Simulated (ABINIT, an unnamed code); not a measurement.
# PbSe (Clausthalite): G0W0 with ABINIT, start to end, part 2 of 3

Aim: the G0W0 gap of PbSe (Clausthalite) on PBE, step by step.

ABINIT 10.8.3; PBE and many-body steps on it, plane waves. Known limits of the many-body steps: not at the basis limit; model gap, bands may invert with spin-orbit coupling; screening runs away on this mesh; no spin-orbit coupling; coarse k mesh.

So far. Step 2 (Ground state): The gap is direct, at (0.500, 0.000, 0.000).

## 3. Bands along the symmetry lines

Level of this step: DFT, PBE, plane waves, norm-conserving pseudopotentials (ABINIT).

The cheap functional maps the bands first; the places of the edges decide which points the dearer methods must see.

run.abi

```
acell 3*1.0 Angstrom
rprim 
  -0.000000000000 3.060650000000 3.060650000000
  3.060650000000 0.000000000000 3.060650000000
  3.060650000000 3.060650000000 -0.000000000000
ntypat 2
znucl 82 34
natom 2
typat 1 2
xred 
  0.000000000000 0.000000000000 0.000000000000
  0.500000000000 0.500000000000 0.500000000000
pp_dirpath "pseudos"
pseudos "Pb.upf, Se.upf"
ecut 48
iscf -2
irdden 1
kptopt 0
nkpt 50
kpt 
  0.00000000 0.00000000 0.00000000
  0.06250000 0.00000000 0.06250000
  0.12500000 0.00000000 0.12500000
  0.18750000 0.00000000 0.18750000
  0.25000000 0.00000000 0.25000000
  0.31250000 0.00000000 0.31250000
  0.37500000 0.00000000 0.37500000
  0.43750000 0.00000000 0.43750000
  0.50000000 0.00000000 0.50000000
  0.51562500 0.03125000 0.51562500
  0.53125000 0.06250000 0.53125000
  0.54687500 0.09375000 0.54687500
  0.56250000 0.12500000 0.56250000
  0.57812500 0.15625000 0.57812500
  0.59375000 0.18750000 0.59375000
  0.60937500 0.21875000 0.60937500
  0.62500000 0.25000000 0.62500000
  0.37500000 0.37500000 0.75000000
  0.32812500 0.32812500 0.65625000
  0.28125000 0.28125000 0.56250000
  0.23437500 0.23437500 0.46875000
  0.18750000 0.18750000 0.37500000
  0.14062500 0.14062500 0.28125000
  0.09375000 0.09375000 0.18750000
  0.04687500 0.04687500 0.09375000
  0.00000000 0.00000000 0.00000000
  0.06250000 0.06250000 0.06250000
  0.12500000 0.12500000 0.12500000
  0.18750000 0.18750000 0.18750000
  0.25000000 0.25000000 0.25000000
  0.31250000 0.31250000 0.31250000
  0.37500000 0.37500000 0.37500000
  0.43750000 0.43750000 0.43750000
  0.50000000 0.50000000 0.50000000
  0.50000000 0.46875000 0.53125000
  0.50000000 0.43750000 0.56250000
  0.50000000 0.40625000 0.59375000
  0.50000000 0.37500000 0.62500000
  0.50000000 0.34375000 0.65625000
  0.50000000 0.31250000 0.68750000
  0.50000000 0.28125000 0.71875000
  0.50000000 0.25000000 0.75000000
  0.50000000 0.21875000 0.71875000
  0.50000000 0.18750000 0.68750000
  0.50000000 0.15625000 0.65625000
  0.50000000 0.12500000 0.62500000
  0.50000000 0.09375000 0.59375000
  0.50000000 0.06250000 0.56250000
  0.50000000 0.03125000 0.53125000
  0.50000000 0.00000000 0.50000000
istwfk *1
nband 30
nbdbuf 2
tolwfr 1e-08
nstep 40
prtwf 0
prtvol 0
indata_prefix "in"
outdata_prefix "out"
tmpdata_prefix "tmp"
```

The run is started by

```console
$ OMP_NUM_THREADS=1 mpirun -n 8 abinit run.abi > log
```

Numbers of over 12 decimals in the logs are rounded to 6 here.

The program printed:

```text
.Version 10.8.3 of ABINIT. v10.8.2 released Aug 2026.

 Symmetries : space group Fm -3 m (#225); Bravais cF (face-center cubic)
[... echo of the input left out ...]
== DATASET  1 ==================================================================
-   mpi_nproc: 8, omp_nthreads: 1 (-1 if OMP is not activated)

--- !DatasetInfo
iteration_state: {dtset: 1, }
dimensions: {natom: 2, nkpt: 50, mband: 30, nsppol: 1, nspinor: 1, nspden: 1, mpw: 6183, }
cutoff_energies: {ecut:  48.0, pawecutdg:  -1.0, }
electrons: {nelect:   4.60000000E+01, charge:   0.00000000E+00, occopt:   1.00000000E+00, tsmear:   1.00000000E-02, }

 Real(R)+Recip(G) space primitive vectors, cartesian coordinates (Bohr,Bohr^-1):
 R(1)=  0.0000000  5.7837903  5.7837903  G(1)= -0.0864485  0.0864485  0.0864485
 R(2)=  5.7837903  0.0000000  5.7837903  G(2)=  0.0864485 -0.0864485  0.0864485
 R(3)=  5.7837903  5.7837903  0.0000000  G(3)=  0.0864485  0.0864485 -0.0864485
 Unit cell volume ucvol=  3.8696136E+02 bohr^3
 Angles (23,13,12)=  6.00000000E+01  6.00000000E+01  6.00000000E+01 degrees

 getcut: wavevector=  0.0000  0.0000  0.0000  ngfft=  54  54  54
         ecut(hartree)=     48.000   => boxcut(ratio)=   2.11753

--- Pseudopotential description ------------------------------------------------
- Pb Generated using ONCVPSP code by D. R. Hamann
- 82.00000  22.00000  220131                  znucl, zion, pspdat
12 -101130 3 -1 1692                          pspcod,pspxc,lmax,lloc,mmax
     nproj     2     2     2     1
  pspatm : epsatm=   27.21822286
         --- l  ekb(1:nproj) -->
             0   15.655587    1.914583
             1    7.187683    1.168328
             2    3.424574    0.432546
             3    9.337611
 pspatm: atomic psp has been read  and splines computed

- Se Generated using ONCVPSP code by D. R. Hamann
- 34.00000  24.00000  171031                  znucl, zion, pspdat
12 -101130 2 -1 1214                          pspcod,pspxc,lmax,lloc,mmax
     nproj     2     2     2     0
  pspatm : epsatm=   25.39064422
         --- l  ekb(1:nproj) -->
[...]
pspatm: atomic psp has been read  and splines computed

--------------------------------------------------------------------------------

================================================================================
 prteigrs : about to open file out_EIG
 Non-SCF case, kpt    1 (  0.00000  0.00000  0.00000), residuals and eigenvalues=
  5.28E-09  2.94E-09  4.59E-09  7.13E-09  3.34E-09  3.19E-09  4.64E-09  8.17E-09
  1.59E-09  3.18E-09  3.20E-09  6.87E-09  5.31E-09  3.26E-09  2.69E-09  3.77E-09
  5.36E-09  6.29E-09  4.67E-09  9.21E-09  4.33E-09  4.77E-09  8.54E-09  4.72E-09
  4.73E-09  3.09E-09  7.56E-09  6.58E-09  4.01E-09  1.29E-04
 -7.3654E+00 -5.1410E+00 -5.1410E+00 -5.1410E+00 -4.8710E+00 -2.7281E+00
 -2.7281E+00 -2.7281E+00 -1.4721E+00 -1.4721E+00 -1.4720E+00 -1.4720E+00
[...]
Non-SCF case, kpt    2 (  0.06250  0.00000  0.06250), residuals and eigenvalues=
[...]
Non-SCF case, kpt    3 (  0.12500  0.00000  0.12500), residuals and eigenvalues=
[...]
Non-SCF case, kpt   49 (  0.50000  0.03125  0.53125), residuals and eigenvalues=
[...]
Non-SCF case, kpt   50 (  0.50000  0.00000  0.50000), residuals and eigenvalues=
[...]
--- !ResultsGS
iteration_state: {dtset: 1, }
comment   : Summary of ground state results
lattice_vectors:
- [ -0.0000000,   5.7837903,   5.7837903, ]
- [  5.7837903,   0.0000000,   5.7837903, ]
- [  5.7837903,   5.7837903,  -0.0000000, ]
lattice_lengths: [   8.17951,    8.17951,    8.17951, ]
lattice_angles: [ 60.000,  60.000,  60.000, ] # degrees, (23, 13, 12)
lattice_volume:   3.8696136E+02
convergence: {deltae:  0.000E+00, res2:  0.000E+00, residm:  9.961E-09, diffor:  0.000E+00, }
etotal    :  -5.48090736E+02
entropy   :   0.00000000E+00
fermie    :   2.64444545E-01
cartesian_stress_tensor: null
pressure_GPa: null
xred      :
- [  0.0000E+00,   0.0000E+00,   0.0000E+00, Pb]
- [  5.0000E-01,   5.0000E-01,   5.0000E-01, Se]
cartesian_forces: null
force_length_stats: {min: null, max: null, mean: null, }

 Integrated electronic density in atomic spheres:
 ------------------------------------------------
 Atom  Sphere_radius  Integrated_density
[...]
================================================================================

 ----iterations are completed or convergence reached----

 Mean square residual over all n,k,spin=   46.666E-10; max=  99.608E-10
 reduced coordinates (array xred) for    2 atoms
       0.000000000000      0.000000000000      0.000000000000
       0.500000000000      0.500000000000      0.500000000000

 cartesian coordinates (angstrom) at end:
    1      0.000000     0.000000     0.000000
    2      3.060650     3.060650     3.060650
 length scales=  1.889726125908  1.889726125908  1.889726125908 bohr
              =  1.000000000000  1.000000000000  1.000000000000 angstroms
 prteigrs : about to open file out_EIG
 Eigenvalues (hartree) for nkpt=  50  k points:
 kpt#   1, nband= 30, wtk=  1.00000, kpt=  0.0000  0.0000  0.0000 (reduced coord)
[...]
kpt#   2, nband= 30, wtk=  1.00000, kpt=  0.0625  0.0000  0.0625 (reduced coord)
[...]
kpt#   3, nband= 30, wtk=  1.00000, kpt=  0.1250  0.0000  0.1250 (reduced coord)
[...]
kpt#  49, nband= 30, wtk=  1.00000, kpt=  0.5000  0.0313  0.5313 (reduced coord)
[...]
0.46507    0.47188    0.48588    0.68379    0.69676    0.71159
 kpt#  50, nband= 30, wtk=  1.00000, kpt=  0.5000  0.0000  0.5000 (reduced coord)
[...]
-1.47209   -1.47209   -1.47202   -1.47201   -1.47201   -0.35896   -0.35508   -0.35358
  -0.35278   -0.35278   -0.18255   -0.00689    0.08147    0.14569    0.14569    0.40055
   0.47069    0.47069    0.48669    0.68144    0.69270    0.73170

== END DATASET(S) ==============================================================
================================================================================

 -outvars: echo values of variables after computation  --------
            nband          30
             nkpt          50
          spgroup         225
 [... the other variables as echoed above ...]

 Calculation completed.
```

This step gave:

```yaml
gap: 0.2961 eV
k_of_the_valence_top: 0.5, 0.5, 0.5
k_of_the_conduction_bottom: 0.5, 0.5, 0.5
least_direct_gap: 0.2961 eV
```

The gap is 0.296 eV, as in the run before at this level.

Electronic bands along the path, in eV, zero at the top of the highest filled band:

```tsv
point	band 20	band 21	band 22	band 23	band 24	band 25	band 26	band 27
Γ	-6.31	-1.88	-1.88	-1.88	4.71	4.71	4.71	6.53
halfway	-7.38	-2.60	-2.60	-1.63	2.40	4.56	4.76	4.76
X	-7.38	-4.98	-3.23	-3.23	3.70	5.61	5.61	6.05
halfway	-7.60	-4.87	-3.10	-2.99	3.86	5.10	5.33	5.88
U	-8.04	-4.57	-2.72	-2.39	3.40	4.02	5.44	5.84
jump to K	-8.04	-4.57	-2.72	-2.39	3.40	4.02	5.44	5.84
halfway	-7.80	-2.89	-1.38	-0.43	1.26	2.18	4.21	7.16
Γ	-6.31	-1.88	-1.88	-1.88	4.71	4.71	4.71	6.53
halfway	-7.57	-1.72	-1.72	-1.05	2.17	2.92	2.92	6.54
L	-8.80	-1.47	-1.47	0.00	0.30	1.70	1.70	8.55
halfway	-8.47	-3.25	-2.87	-0.82	1.40	3.43	4.11	7.63
W	-8.02	-4.23	-4.23	-0.79	1.89	4.95	4.95	7.74
halfway	-7.73	-4.77	-3.56	-2.24	3.83	4.12	5.72	6.14
X	-7.38	-4.98	-3.23	-3.23	3.70	5.61	5.61	6.05
```

The electronic bands as a text plot (rows in eV, shown from -8.0 to 6.3 only):

```
    6.0 | +          ++++ +                                  ++++
    5.4 |  ++     +++++++++                                ++   +
    4.8 |++++++++++    ++  +++       ++++              ++++++  +
    4.2 | +     +++      ++   ++++++++  +++           ++     ++
    3.6 |       ++ ++++++++        ++    +++         ++      + ++
    3.0 |                  +       ++      ++       ++
    2.4 |  ++ ++           +++  +++         +++     +       +
    1.8 |    +              ++++ ++          +++++++   +++++
    1.2 |                     +++              +     ++
    0.6 |                                       + +++
    0.0 |                                       *+**
   -0.6 |                     *****          ***    *******
   -1.1 |  ***              **  *  **      **              **
   -1.7 |**   **           ***** ********************
   -2.3 |  *****         ***     ****               **       **
   -2.9 |       ***********     *                    **        **
   -3.5 |                   ****                      **     ****
   -4.1 |         *        *                            *****
   -4.7 |          ********                                 *****
   -5.3 |
   -5.9 |
   -6.5 |****                        ******
   -7.1 |    ***     *           ****      *
   -7.7 |       ***** ****      *           *              ******
         Γ           X  U|K            Γ         L        W     X
```

## 4. Empty states on the mesh, 4×4×4 mesh, 271 bands

The sums over transitions need many empty states on a uniform mesh; this step solves for them.

run.abi

```
acell 3*1.0 Angstrom
rprim 
  -0.000000000000 3.060650000000 3.060650000000
  3.060650000000 0.000000000000 3.060650000000
  3.060650000000 3.060650000000 -0.000000000000
ntypat 2
znucl 82 34
natom 2
typat 1 2
xred 
  0.000000000000 0.000000000000 0.000000000000
  0.500000000000 0.500000000000 0.500000000000
pp_dirpath "pseudos"
pseudos "Pb.upf, Se.upf"
ecut 48
ngkpt 4 4 4
nshiftk 1
shiftk 0 0 0
kptopt 1
chksymbreak 0
iscf -2
irdden 1
istwfk *1
nband 271
nbdbuf 24
tolwfr 1e-09
nstep 60
prtvol 0
indata_prefix "in"
outdata_prefix "out"
tmpdata_prefix "tmp"
```

The program printed:

```text
.Version 10.8.3 of ABINIT. v10.8.2 released Aug 2026.

 Symmetries : space group Fm -3 m (#225); Bravais cF (face-center cubic)
[... echo of the input left out ...]
== DATASET  1 ==================================================================
-   mpi_nproc: 8, omp_nthreads: 1 (-1 if OMP is not activated)

--- !DatasetInfo
iteration_state: {dtset: 1, }
dimensions: {natom: 2, nkpt: 8, mband: 271, nsppol: 1, nspinor: 1, nspden: 1, mpw: 6183, }
cutoff_energies: {ecut:  48.0, pawecutdg:  -1.0, }
electrons: {nelect:   4.60000000E+01, charge:   0.00000000E+00, occopt:   1.00000000E+00, tsmear:   1.00000000E-02, }

 Real(R)+Recip(G) space primitive vectors, cartesian coordinates (Bohr,Bohr^-1):
 R(1)=  0.0000000  5.7837903  5.7837903  G(1)= -0.0864485  0.0864485  0.0864485
 R(2)=  5.7837903  0.0000000  5.7837903  G(2)=  0.0864485 -0.0864485  0.0864485
 R(3)=  5.7837903  5.7837903  0.0000000  G(3)=  0.0864485  0.0864485 -0.0864485
 Unit cell volume ucvol=  3.8696136E+02 bohr^3
 Angles (23,13,12)=  6.00000000E+01  6.00000000E+01  6.00000000E+01 degrees

 getcut: wavevector=  0.0000  0.0000  0.0000  ngfft=  54  54  54
         ecut(hartree)=     48.000   => boxcut(ratio)=   2.11753

--- Pseudopotential description ------------------------------------------------
- Pb Generated using ONCVPSP code by D. R. Hamann
- 82.00000  22.00000  220131                  znucl, zion, pspdat
12 -101130 3 -1 1692                          pspcod,pspxc,lmax,lloc,mmax
     nproj     2     2     2     1
  pspatm : epsatm=   27.21822286
         --- l  ekb(1:nproj) -->
             0   15.655587    1.914583
             1    7.187683    1.168328
             2    3.424574    0.432546
             3    9.337611
 pspatm: atomic psp has been read  and splines computed

- Se Generated using ONCVPSP code by D. R. Hamann
- 34.00000  24.00000  171031                  znucl, zion, pspdat
12 -101130 2 -1 1214                          pspcod,pspxc,lmax,lloc,mmax
     nproj     2     2     2     0
  pspatm : epsatm=   25.39064422
         --- l  ekb(1:nproj) -->
[...]
pspatm: atomic psp has been read  and splines computed

--------------------------------------------------------------------------------

================================================================================
 prteigrs : about to open file out_EIG
 Non-SCF case, kpt    1 (  0.00000  0.00000  0.00000), residuals and eigenvalues=
  5.75E-10  2.79E-10  3.57E-10  6.36E-10  8.84E-10  8.42E-11  1.15E-10  1.52E-10
  6.26E-11  6.01E-11  6.48E-11  4.59E-11  7.86E-11  2.98E-10  2.64E-10  2.60E-10
  3.45E-10  6.12E-10  5.85E-10  5.74E-10  8.34E-10  5.18E-10  5.70E-10  8.46E-10
[...]
1.18E-08  4.25E-08  3.46E-08  9.06E-05  1.67E-04  2.21E-04  4.75E-05
 -7.3654E+00 -5.1410E+00 -5.1410E+00 -5.1410E+00 -4.8710E+00 -2.7281E+00
 -2.7281E+00 -2.7281E+00 -1.4721E+00 -1.4721E+00 -1.4720E+00 -1.4720E+00
 -1.4720E+00 -3.5442E-01 -3.5442E-01 -3.5442E-01 -3.5427E-01 -3.5427E-01
[...]
5.2113E+00  5.2113E+00  5.2200E+00  5.2200E+00  5.2200E+00  5.2333E+00
  5.2530E+00  5.2530E+00  5.2530E+00  5.4153E+00  5.4167E+00  5.4214E+00
  5.4245E+00
 prteigrs : prtvol=0 or 1, do not print more k-points.

--- !ResultsGS
iteration_state: {dtset: 1, }
comment   : Summary of ground state results
lattice_vectors:
- [ -0.0000000,   5.7837903,   5.7837903, ]
- [  5.7837903,   0.0000000,   5.7837903, ]
- [  5.7837903,   5.7837903,  -0.0000000, ]
lattice_lengths: [   8.17951,    8.17951,    8.17951, ]
lattice_angles: [ 60.000,  60.000,  60.000, ] # degrees, (23, 13, 12)
lattice_volume:   3.8696136E+02
convergence: {deltae:  0.000E+00, res2:  0.000E+00, residm:  9.983E-10, diffor:  0.000E+00, }
etotal    :  -5.48090736E+02
entropy   :   0.00000000E+00
fermie    :   2.64444545E-01
cartesian_stress_tensor: null
pressure_GPa: null
xred      :
- [  0.0000E+00,   0.0000E+00,   0.0000E+00, Pb]
- [  5.0000E-01,   5.0000E-01,   5.0000E-01, Se]
cartesian_forces: null
force_length_stats: {min: null, max: null, mean: null, }

 Integrated electronic density in atomic spheres:
 ------------------------------------------------
 Atom  Sphere_radius  Integrated_density
[...]
================================================================================

 ----iterations are completed or convergence reached----

 Mean square residual over all n,k,spin=   38.558E-11; max=  99.832E-11
 reduced coordinates (array xred) for    2 atoms
       0.000000000000      0.000000000000      0.000000000000
       0.500000000000      0.500000000000      0.500000000000

 cartesian coordinates (angstrom) at end:
    1      0.000000     0.000000     0.000000
    2      3.060650     3.060650     3.060650
 length scales=  1.889726125908  1.889726125908  1.889726125908 bohr
              =  1.000000000000  1.000000000000  1.000000000000 angstroms
 prteigrs : about to open file out_EIG
 Eigenvalues (hartree) for nkpt=   8  k points:
 kpt#   1, nband=271, wtk=  0.01563, kpt=  0.0000  0.0000  0.0000 (reduced coord)
[...]
5.18183    5.18183    5.18463    5.18463    5.18463    5.18726    5.18726    5.18727
   5.20327    5.20327    5.21130    5.21130    5.21996    5.21996    5.21996    5.23331
   5.25301    5.25301    5.25301    5.41530    5.41674    5.42138    5.42450
 prteigrs : prtvol=0 or 1, do not print more k-points.

== END DATASET(S) ==============================================================
================================================================================

 -outvars: echo values of variables after computation  --------
            nband         271
             nkpt           8
          spgroup         225
 [... the other variables as echoed above ...]

 Calculation completed.
```

This step gave:

- gap: 0.2961 eV
- k of the valence top: 0.5, 0, 0
- k of the conduction bottom: 0.5, 0, 0
- least direct gap: 0.2961 eV
- k points computed: 8
- lowest point of the top converged band, above the valence top: 131.4805 eV

On this mesh the gap is 0.296 eV.

## 5. Screening, 4×4×4 mesh, 247 bands, screening to 209.5 eV

The RPA dielectric matrix is built and inverted for each q.

This step: RPA screening on PBE, plane waves, norm-conserving pseudopotentials.

run.abi: that of step 4 with these lines changed.

```diff
@@ -20,10 +20,11 @@
 chksymbreak 0
-iscf -2
-irdden 1
 istwfk *1
-nband 271
-nbdbuf 24
-tolwfr 1e-09
-nstep 60
-prtvol 0
+occopt 1
+irdwfk 1
+optdriver 3
+nband 247
+ecuteps 7.7
+inclvkb 2
+awtr 1
+symchi 1
 indata_prefix "in"
```

The program printed:

```text
.Version 10.8.3 of ABINIT. v10.8.2 released Aug 2026.

 Symmetries : space group Fm -3 m (#225); Bravais cF (face-center cubic)
[... echo of the input left out ...]
== DATASET  1 ==================================================================
-   mpi_nproc: 8, omp_nthreads: 1 (-1 if OMP is not activated)

--- !DatasetInfo
iteration_state: {dtset: 1, }
dimensions: {natom: 2, nkpt: 8, mband: 247, nsppol: 1, nspinor: 1, nspden: 1, mpw: 6183, }
cutoff_energies: {ecut:  48.0, pawecutdg:  -1.0, }
electrons: {nelect:   4.60000000E+01, charge:   0.00000000E+00, occopt:   1.00000000E+00, tsmear:   1.00000000E-02, }

 SCREENING: Calculation of the susceptibility and dielectric matrices

 Based on a program developped by R.W. Godby, V. Olevano, G. Onida, and L. Reining.
 Incorporated in ABINIT by V. Olevano, G.-M. Rignanese, and M. Torrent.
.Using double precision arithmetic ; gwpc =  8

[... cell and pseudopotentials left out ...]
--------------------------------------------------------------------------------

 ==== K-mesh for the wavefunctions ====
 Number of points in the irreducible wedge :     8
[... list of points left out ...]
 Together with 48 symmetry operations and time-reversal symmetry
 yields    64 points in the full Brillouin Zone.

 ==== Q-mesh for the screening function ====
 Number of points in the irreducible wedge :     8
[... list of points left out ...]
 Together with 48 symmetry operations and time-reversal symmetry
 yields    64 points in the full Brillouin Zone.

 setmesh: FFT mesh size selected  =    36x   36x   36
          total number of points  =        46656

 vcoul_init : cutoff-mode = AUXILIARY_FUNCTION
 q-points for optical limit:   1
     1)      0.000010    0.000020    0.000030

- screening: taking advantage of time-reversal symmetry
- Maximum band index for partially occupied states nbvw = 23
- Remaining bands to be divided among processors   nbcw = 224
- Number of bands treated by each node ~28

 Number of electrons calculated from density =   46.0000; Expected =   46.0000
 average of density, n =  0.118875
 r_s =    1.2617
 omega_plasma =   33.2584 [eV]

 calculating chi0 at frequencies [eV] :
  1    0.000000E+00    0.000000E+00
  2    0.000000E+00    3.325835E+01

--------------------------------------------------------------------------------
  q-point number  1        q = ( 0.000000, 0.000000, 0.000000) [r.l.u.]
--------------------------------------------------------------------------------
[... chi0 elements left out ...]
 For q-point:  0.000010 0.000020 0.000030
  dielectric constant = 107.2477
  dielectric constant without local fields = 117.0403

  Average fulfillment of the sum rule on Im[epsilon] for q-point    1 :     68.47  [%]
[... wings left out ...]
  q-point number  2        q = ( 0.250000, 0.000000, 0.000000) [r.l.u.]
--------------------------------------------------------------------------------
[... chi0 elements left out ...]
  Average fulfillment of the sum rule on Im[epsilon] for q-point    2 :     75.23  [%]

 [... 6 further q-points ...]
```

This step gave:

* ε∞ with local fields, on this mesh, along the program's q direction: 107.2
* the same without local fields: 117.0
* plasma frequency: 33.26 eV
* plane waves in the screening matrix: 411

Local fields lower ε∞ by 8 %. The value itself is an artefact of the mesh, where one narrow direct gap carries too much weight.

(Part 2 of 3 ends here.)

[Paths, hosts, dates, memory and timing lines, banners, echoed tables and standing remarks are left out of the program output.]

[Logs are printed without paths, hosts, clocks, repeated set-up lines and the standing remarks that a program may print on its own settings, such as how far it seeks lower states.]

[Runs of the session that timed out or met a known fault of the program may be left out.]

[Hosts, paths, dates, database ids (printed as entryN), source tags and the programs' standing remarks are cut or masked in the printed files.]

[G0W0 gaps are taken among the corrected bands and points alone; a level outside them can change the order at an edge.]

[Where the unnamed code stands beside ABINIT at settings called matched, ABINIT's density can come from a denser mesh and the files from another edition; pairs whose starting gaps differed by over 0.03 eV were left out, so agreement reads better than it is.]
